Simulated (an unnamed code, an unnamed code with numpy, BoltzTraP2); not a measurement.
# Carriers in N, part 4 of 4

Wanted: the gap, valleys, effective masses and constant-relaxation-time transport of N.

unnamed code; DFT LDA, scalar-relativistic, plane waves, PAW.

So far, gap on the ground-state mesh (eV): step 2 (a first look on a coarse mesh) 6.75; step 3 (rough relaxation) 6.26; step 4 (relaxation) 6.19; step 5 (tight relaxation) 6.17; step 7 (effective masses) 6.17.

## 8. Transport from the interpolated bands (continued)

The density of states has structure finer than the step of the table below, so its rows give means over 0.25 eV, whole bins alone (the curve runs from -1.5 to 7.66 eV). Peaks (eV: height): -0.340: 8.00, 7.460: 15.1.

The density of states by energy, zero at the valence-band maximum; means over each step:

```
energy (eV)  density of states (states/eV/cell)
      -1.25                               0.172
      -1.00                               0.541
      -0.75                                1.55
      -0.50                                5.34
      -0.25                                6.60
       0.00                                1.78
       0.25                                   0
       0.50                                   0
       0.75                                   0
       1.00                                   0
       1.25                                   0
       1.50                                   0
       1.75                                   0
       2.00                                   0
       2.25                                   0
       2.50                                   0
       2.75                                   0
       3.00                                   0
       3.25                                   0
       3.50                                   0
       3.75                                   0
       4.00                                   0
       4.25                                   0
       4.50                                   0
       4.75                                   0
       5.00                                   0
       5.25                                   0
       5.50                                   0
       5.75                                   0
       6.00                                   0
       6.25                               0.157
       6.50                               0.414
       6.75                               0.664
       7.00                                1.06
       7.25                                3.24
       7.50                                8.38
```

Settings: bands on 16×16×12 points, 1982 star functions (5 a point), sums on 90×90×70; no shift of the gap.

The thermal density-of-states mass of electrons, 1.2 mₑ, agrees with 1.2 mₑ from the curvature and the valley count.

## 9. The same bands in BoltzTraP2

A public code on the same bands checks the own sums.

This step: DFT LDA, scalar-relativistic, plane waves, PAW; rigid bands, constant relaxation time (BoltzTraP2 26.3.1).

Launch:

```sh
$ btp2 -vv -n 2 interpolate -m 5 -e -0.18 -E 0.18 boltztrap.boltztrap
$ btp2 -vv -n 2 integrate interpolation.bt2 300:1000:300
```

Numbers of over 12 decimals in the logs are rounded to 6 here.

Log:

```text
[... loader messages cut ...]
INFO    │ successfully loaded a VASP calculation
INFO    │ Fermi energy: -0.038316
INFO    │ Number of independent second-order linear response tensors: 2
INFO    │ Nvalence (before BANDANA) = 20.0
INFO    │ BANDANA output
INFO    │ 5 -0.243914 -0.217267 True
INFO    │ 6 -0.228224 -0.208853 True
INFO    │ 7 -0.224903 -0.204953 True
INFO    │ 8 -0.204654 -0.151740 True
INFO    │ 9 -0.176145 -0.151740 True
INFO    │ 10 0.075107 0.133993 True
INFO    │ 11 0.096897 0.136872 True
INFO    │ 12 0.133151 0.179348 True
INFO    │ 13 0.135450 0.179348 True
INFO    │ Nvalence (after BANDANA chops off low and high lying bands) = 10.0
INFO    │ there are 315 irreducible k points in the input
INFO    │ 1575 irreducible k points have been requested
INFO    │ 16 unique rotations
INFO    │ 25200 total k points in the sphere
INFO    │ 1858 irreducible k points have been generated
INFO    │ the interpolation took 0.327 s
INFO    │ about to save the results to <dir>
INFO    │ saving the results took 0.0761 s
INFO    │ successfully loaded a BT2 calculation
INFO    │ Fermi energy: -0.038316
INFO    │ sucessfully loaded interpolation.bt2
INFO    │ rebuilding the bands took 0.416 s
INFO    │ computing the DOS took 0.215 s
INFO    │ smoothing the DOS took 0.000539 s
INFO    │ Temperatures: [300. 600. 900.]
INFO    │ Fermi level from DFT: -0.038316
INFO    │ Refined Fermi level: -0.038428
INFO    │ Intrinsic chemical potential for each T: [-0.03842766 -0.03842766 -0.03842766]
INFO    │ Chemical potentials: [-2.17390971e-01 -2.16916268e-01 -2.16441564e-01 -2.15966860e-01
INFO    │  ...
INFO    │ computing the FD moments took 0.226 s
INFO    │ trace output file: interpolation.trace
INFO    │ conductivity/seebeck output file: interpolation.condtens
INFO    │ Hall coefficient output file: interpolation.halltens
INFO    │ JSON output file: interpolation.btj
```

Wall time 4.2 s (2 threads of Arm Neoverse V2, shared host); peak memory 0.4 GiB.

Resolved: 1.6 or more steps of the interpolation mesh to the thermal or Fermi wavevector, and some 400 points in the thermal shell; interpolated between the rows of .condtens and .halltens to the stated doping; y agrees with x. Transport, by row:

```
T (K)  doping (cm^-3, + holes)  mu - E_VBM (eV)  S x (uV/K)  S z (uV/K)  sigma/tau x (1/(Ω m s))  sigma/tau z (1/(Ω m s))  kappa_e/tau x (W/(m K s))  kappa_e/tau z (W/(m K s))  R_H xyz, B along z (cm³/C)  resolved by the mesh
  300                 -1.00e21             6.46       -35.4       -35.5                  2.89e19                  1.08e19                    2.08e14                    7.72e13                    -0.00625                   yes
  300                 -3.00e20            6.302         -78       -79.8                  9.22e18                  3.53e18                    6.16e13                    2.33e13                     -0.0208                   yes
  300                 -1.00e20            6.228      -141.7      -140.1                  3.12e18                  1.20e18                    1.92e13                    7.47e12                     -0.0629                    no
  300                 -3.00e19            6.179      -228.7      -227.3                  9.48e17                  3.67e17                    5.58e12                    2.13e12                      -0.209                   yes
  300                 -1.00e19            6.145        -318      -317.5                  3.18e17                  1.23e17                    1.82e12                    6.88e11                      -0.624                   yes
  300                 -1.00e18            6.083      -514.3      -514.1                  3.19e16                  1.23e16                    1.79e11                    6.77e10                       -6.23                   yes
  300                  1.00e18           0.1649       777.6       705.6                  7.37e15                  2.13e15                    4.38e10                     5.50e9                         5.7                   yes
  300                  1.00e19           0.1053       579.5       507.3                  7.37e16                  2.12e16                    4.41e11                    5.53e10                        0.57                   yes
  300                  3.00e19           0.0766       485.3       412.8                  2.21e17                  6.33e16                    1.32e12                    1.65e11                        0.19                   yes
  300                  1.00e20           0.0445       382.9       309.6                  7.36e17                  2.06e17                    4.42e12                    5.43e11                      0.0569                   yes
  300                  3.00e20           0.0134         292       216.2                  2.20e18                  5.82e17                    1.32e13                    1.56e12                      0.0189                   yes
  300                  1.00e21          -0.0261         200       115.4                  7.17e18                  1.57e18                    4.38e13                    4.62e12                     0.00562                   yes
  600                 -1.00e21            6.452       -72.3       -72.2                  2.86e19                  1.07e19                    3.83e14                    1.46e14                    -0.00624                   yes
  600                 -3.00e20            6.285      -138.6      -137.4                  9.06e18                  3.45e18                    1.10e14                    4.17e13                     -0.0208                   yes
  600                 -1.00e20            6.194      -218.8      -217.7                  3.07e18                  1.17e18                    3.54e13                    1.34e13                     -0.0626                   yes
  600                 -3.00e19            6.119      -316.6      -315.4                  9.26e17                  3.55e17                    1.04e13                    3.96e12                      -0.209                   yes
  600                 -1.00e19            6.058      -409.5      -408.3                  3.09e17                  1.19e17                    3.45e12                    1.31e12                      -0.626                   yes
  600                 -1.00e18            5.938        -607      -605.9                  3.10e16                  1.19e16                    3.43e11                    1.31e11                       -6.26                   yes
  600                  1.00e18           0.3923       870.3       792.2                  6.71e15                  9.97e14                    6.15e10                     8.76e9                        5.54                   yes
  600                  1.00e19           0.2732         672       594.1                  6.71e16                  9.96e15                    6.18e11                    8.89e10                       0.554                   yes
  600                  3.00e19           0.2162       577.4       499.6                  2.01e17                  2.98e16                    1.85e12                    2.67e11                       0.185                   yes
  600                  1.00e20           0.1534       473.9       396.3                  6.70e17                  9.81e16                    6.17e12                    8.93e11                      0.0554                   yes
  600                  3.00e20           0.0951         380         303                  2.00e18                  2.84e17                    1.85e13                    2.69e12                      0.0184                   yes
  600                  1.00e21           0.0275       278.7       204.6                  6.62e18                  8.45e17                    6.09e13                    9.14e12                     0.00551                   yes
  900                 -1.00e21            6.437      -103.3      -102.6                  2.80e19                  1.05e19                    5.24e14                    1.94e14                    -0.00625                   yes
  900                 -3.00e20            6.256      -182.6      -181.2                  8.84e18                  3.35e18                    1.53e14                    5.76e13                     -0.0208                   yes
  900                 -1.00e20            6.143      -268.7      -267.3                  2.99e18                  1.14e18                    5.01e13                    1.88e13                     -0.0626                   yes
  900                 -3.00e19            6.039      -369.2      -367.8                  9.02e17                  3.43e17                    1.49e13                    5.60e12                      -0.209                   yes
  900                 -1.00e19            5.951      -462.9      -461.5                  3.01e17                  1.15e17                    4.94e12                    1.86e12                      -0.626                   yes
  900                 -1.00e18            5.771      -660.9      -659.5                  3.01e16                  1.15e16                    4.92e11                    1.86e11                       -6.26                   yes
  900                  1.00e18           0.6392       906.4         878                  6.17e15                  7.04e14                    6.47e10                    1.41e10                        5.42                   yes
  900                  1.00e19           0.4605         708       679.9                  6.17e16                  7.04e15                    6.49e11                    1.43e11                       0.542                   yes
  900                  3.00e19           0.3752       613.4       585.5                  1.85e17                  2.11e16                    1.95e12                    4.29e11                       0.181                   yes
  900                  1.00e20           0.2814       509.7       482.4                  6.16e17                  6.99e16                    6.48e12                    1.43e12                      0.0541                   yes
  900                  3.00e20           0.1949       415.1       389.5                  1.84e18                  2.06e17                    1.94e13                    4.29e12                       0.018                   yes
  900                  1.00e21            0.097       311.8       292.3                  6.10e18                  6.54e17                    6.43e13                    1.42e13                     0.00539                   yes
```

Where its mesh resolves the carriers it lies within 2 µV/K of the own sums, in the mean over directions.

## 10. Summary of results

- gap: 6.173 eV, indirect
- valence-band maximum: A
- conduction-band minimum: Γ
- electron masses (mₑ): 0.862, 0.862, 2.24
- hole masses along [100], from the top branch down (mₑ): 3.44, 3.44
- hole masses along [001], from the top branch down (mₑ): 6.77, 6.77
- Seebeck coefficient at 300 K, n-type 1e19 cm⁻³ (x, y, z): -320, -320, -319 µV/K
- Seebeck coefficient at 300 K, p-type 1e19 cm⁻³ (x, y, z): 579, 579, 510 µV/K

**Reading.** N has an indirect gap of 6.17 eV at this level, from A to Γ, with conductivity masses of 1.1 mₑ (from the curvature) for electrons and 5 mₑ (thermal average) for holes. The conduction valley is anisotropic: its heaviest mass is 2.6 times its lightest. The valence top is 2-fold degenerate, so holes have several branches whose masses depend on direction. At 1e20 cm⁻³ and 300 K the power factor over τ is larger for holes, by a factor of 1.6; equal relaxation times are assumed, which favours heavy bands. BoltzTraP2 and the finer own interpolation differ by 0 µV/K in the median over 35 shared points, 2 at most. Between 1e17 and 1e18 cm⁻³ the Seebeck coefficient of holes falls by 198 µV/K, the (k/e) ln 10 = 198 µV/K a decade of a non-degenerate gas. Holes this heavy tend to trap themselves as small polarons, for which band transport fails. Semilocal functionals usually give gaps that are too small, and light masses that are too light along with them. Heavy hole masses rest on level differences of a few meV, which the changing plane-wave count disturbs at this cutoff; they can be off by a quarter.

[Launcher and loader lines and one remark on files are left out of these logs.]

[Logs are printed without paths, hosts, clocks, repeated set-up lines and the standing remarks that a program may print on its own settings, such as how far it seeks lower states.]

[Hosts, paths, dates, database ids (printed as entryN), source tags and the programs' standing remarks are cut or masked in the printed files.]
